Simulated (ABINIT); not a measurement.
Two runs on CsNbN2 (Fd-3m).

Symmetry: Fd-3m, No. 227, cubic system. Conventional cell: a = 8.962 Å, b = 8.962 Å, c = 8.962 Å, α = 90.00°, β = 90.00°, γ = 90.00°. Nearest to Cs lie 12 N at 3.72 Å and 4 Cs at 3.88 Å and 4 Nb at 3.88 Å. Nb has 4 N at 1.94 Å nearest. Nearest to N lie 2 Nb at 1.94 Å and 6 Cs at 3.72 Å. Farther neighbours and most contacts between anions are not listed.

```
Cs Nb N
1.0
     0.00000    4.48116    4.48116
     4.48116    0.00000    4.48116
     4.48116    4.48116    0.00000
Cs Nb N
2 2 4
Direct
  0.25000 0.25000 0.25000
  0.00000 0.00000 0.00000
  0.75000 0.75000 0.75000
  0.50000 0.50000 0.50000
  0.62500 0.62500 0.62500
  0.12500 0.62500 0.62500
  0.62500 0.12500 0.62500
  0.62500 0.62500 0.12500
```

The cell and positions are those that the Materials Project relaxed with its own functionals (PBE, PBE+U or r2SCAN), kept fixed. Spin-orbit coupling is left out unless a run names it.

The first (ABINIT, G0W0 on PBEsol, norm-conserving files, 2×2×2 mesh, 251 bands, screening to 130.6 eV, Godby-Needs plasmon pole) moved the gap on the mesh from 1.59 eV to 2.40 eV.

**Question.** What gap does the second give (ABINIT, evGW0 on PBEsol, norm-conserving files, 2×2×2 mesh, 251 bands, screening to 130.6 eV, Godby-Needs plasmon pole, carried to self-consistency)?

2.50 eV, that is +0.10 eV from the first. Updating the levels in G widens the gap a little.

The 2×2×2 mesh is coarse for this cell, which bears on the long-range parts of exchange and screening.

The many-body steps are scalar-relativistic: spin-orbit coupling is not in them.

Wall times in the study that this comes from, which may hold more runs than are used here (ABINIT, PBEsol, CsNbN2, 8 atoms, cutoff 37 Ha), on shared hosts:

| run | k-mesh | bands | screening cutoff | frequencies | hardware | runs | wall time |
| --- | --- | --- | --- | --- | --- | --- | --- |
| SCF | 4×4×4 | – | – | – | 4 MPI ranks of Arm Neoverse V1 | 1 | 91 s |
| states at fixed density | 2×2×2 | 275 | – | – | 3 MPI ranks of Arm Neoverse V1 | 1 | 4.4 min |
| screening | 2×2×2 | 251 | 4.8 Ha | plasmon pole | 4 MPI ranks of Arm Neoverse V1 | 1 | 2.2 min |
| G0W0 self-energy | 2×2×2 | 251 | 4.8 Ha | plasmon pole | 4 MPI ranks of Arm Neoverse V1 | 1 | 48 s |
| evGW0 self-energy, one cycle | 2×2×2 | 251 | 4.8 Ha | plasmon pole | 4 MPI ranks of Arm Neoverse V1 | 3 | 5.9 min each |

Each time is that of one step. Some steps read the files of earlier runs, which need not all be listed here.

[Paths, hosts, dates, memory and timing lines, banners, echoed tables and standing remarks are left out of the program output.]

[Logs are printed without paths, hosts, clocks, repeated set-up lines and the standing remarks that a program may print on its own settings, such as how far it seeks lower states.]

[Runs of the session that timed out or met a known fault of the program may be left out.]

[Hosts, paths, dates, database ids (printed as entryN), source tags and the programs' standing remarks are cut or masked in the printed files.]

[G0W0 gaps are taken among the corrected bands and points alone; a level outside them can change the order at an edge.]

[Where the unnamed code stands beside ABINIT at settings called matched, ABINIT's density can come from a denser mesh and the files from another edition; pairs whose starting gaps differed by over 0.03 eV were left out, so agreement reads better than it is.]
